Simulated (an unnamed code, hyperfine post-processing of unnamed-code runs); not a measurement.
# A contact shift by hand: 27Al in MnAl2O4

A spin-polarised calculation (DFT, PBEsol+U, plane-wave PAW, default files (PAW set soft_2), collinear spin, scalar-relativistic; the unnamed code) with all Mn moments parallel (S = 2.5 each) puts a spin density ρ↑ − ρ↓ of 0.28 e/Å³, counted along the moments, at one Al nucleus (6 Mn through links of 120° (6)). Take g = 2, spin-only moments and Θ = 0 K (a pure Curie law); γ/2π of 27Al is 11.1031 MHz/T.

**Task.** Find the contact field, the hyperfine constant and the contact shift at 320 K and 290 K, supposing that the crystal is a paramagnet with these local moments at both.

1. A spin density ρ_s carries a moment density μB ρ_s, and the contact field is B_c = (2μ₀/3) μB ρ_s. For 1 e/Å³ that is 7.769 T, so B_c = 2.175 T.

2. With H = A S·I summed over the ions, A = γB_c/(2πS) = 11.1031 × 2.175 / 2.5 = 9.66 MHz.

3. In a field B0 the paramagnet reaches only a fraction of saturation, M/M_sat = g μB (S + 1) B0 / [3 k_B (T − Θ)]. At 320 K this is 4.8979e-03 per tesla, or 1.15 % at 2.35 T.

4. The shift is that fraction of B_c over B0, so B0 drops out: δ = 2.175 × 4.8979e-03 × 10⁶ = 10700 ppm at 320 K.

5. At 290 K it scales by (320 − Θ)/(290 − Θ) = 1.103, to 11800 ppm.

6. The sign says that the spin at the nucleus is parallel to the Mn moments, as where half-filled orbitals delocalise onto the site. Over this level and the 2 others of the session's ladder with the same moment and an open gap (any hybrids aside), the field runs from 2.07 to 2.18 T. Spin flips in this cell gave a rough Θ of -138 K, not relied on, which would scale the first shift by 0.70. Orbital and pseudocontact parts are not included.

Cost of the run (unnamed code, SCF and fields at the nuclei, PBEsol+U, spin-polarised, MnAl2O4, 14 atoms, k-mesh 5×5×5, cutoff 420 eV): 5.9 s of wall time on 4 threads of Arm Neoverse V1, shared host.

[Hosts, paths, dates, database ids (printed as entryN), source tags and the programs' standing remarks are cut or masked in the printed files.]
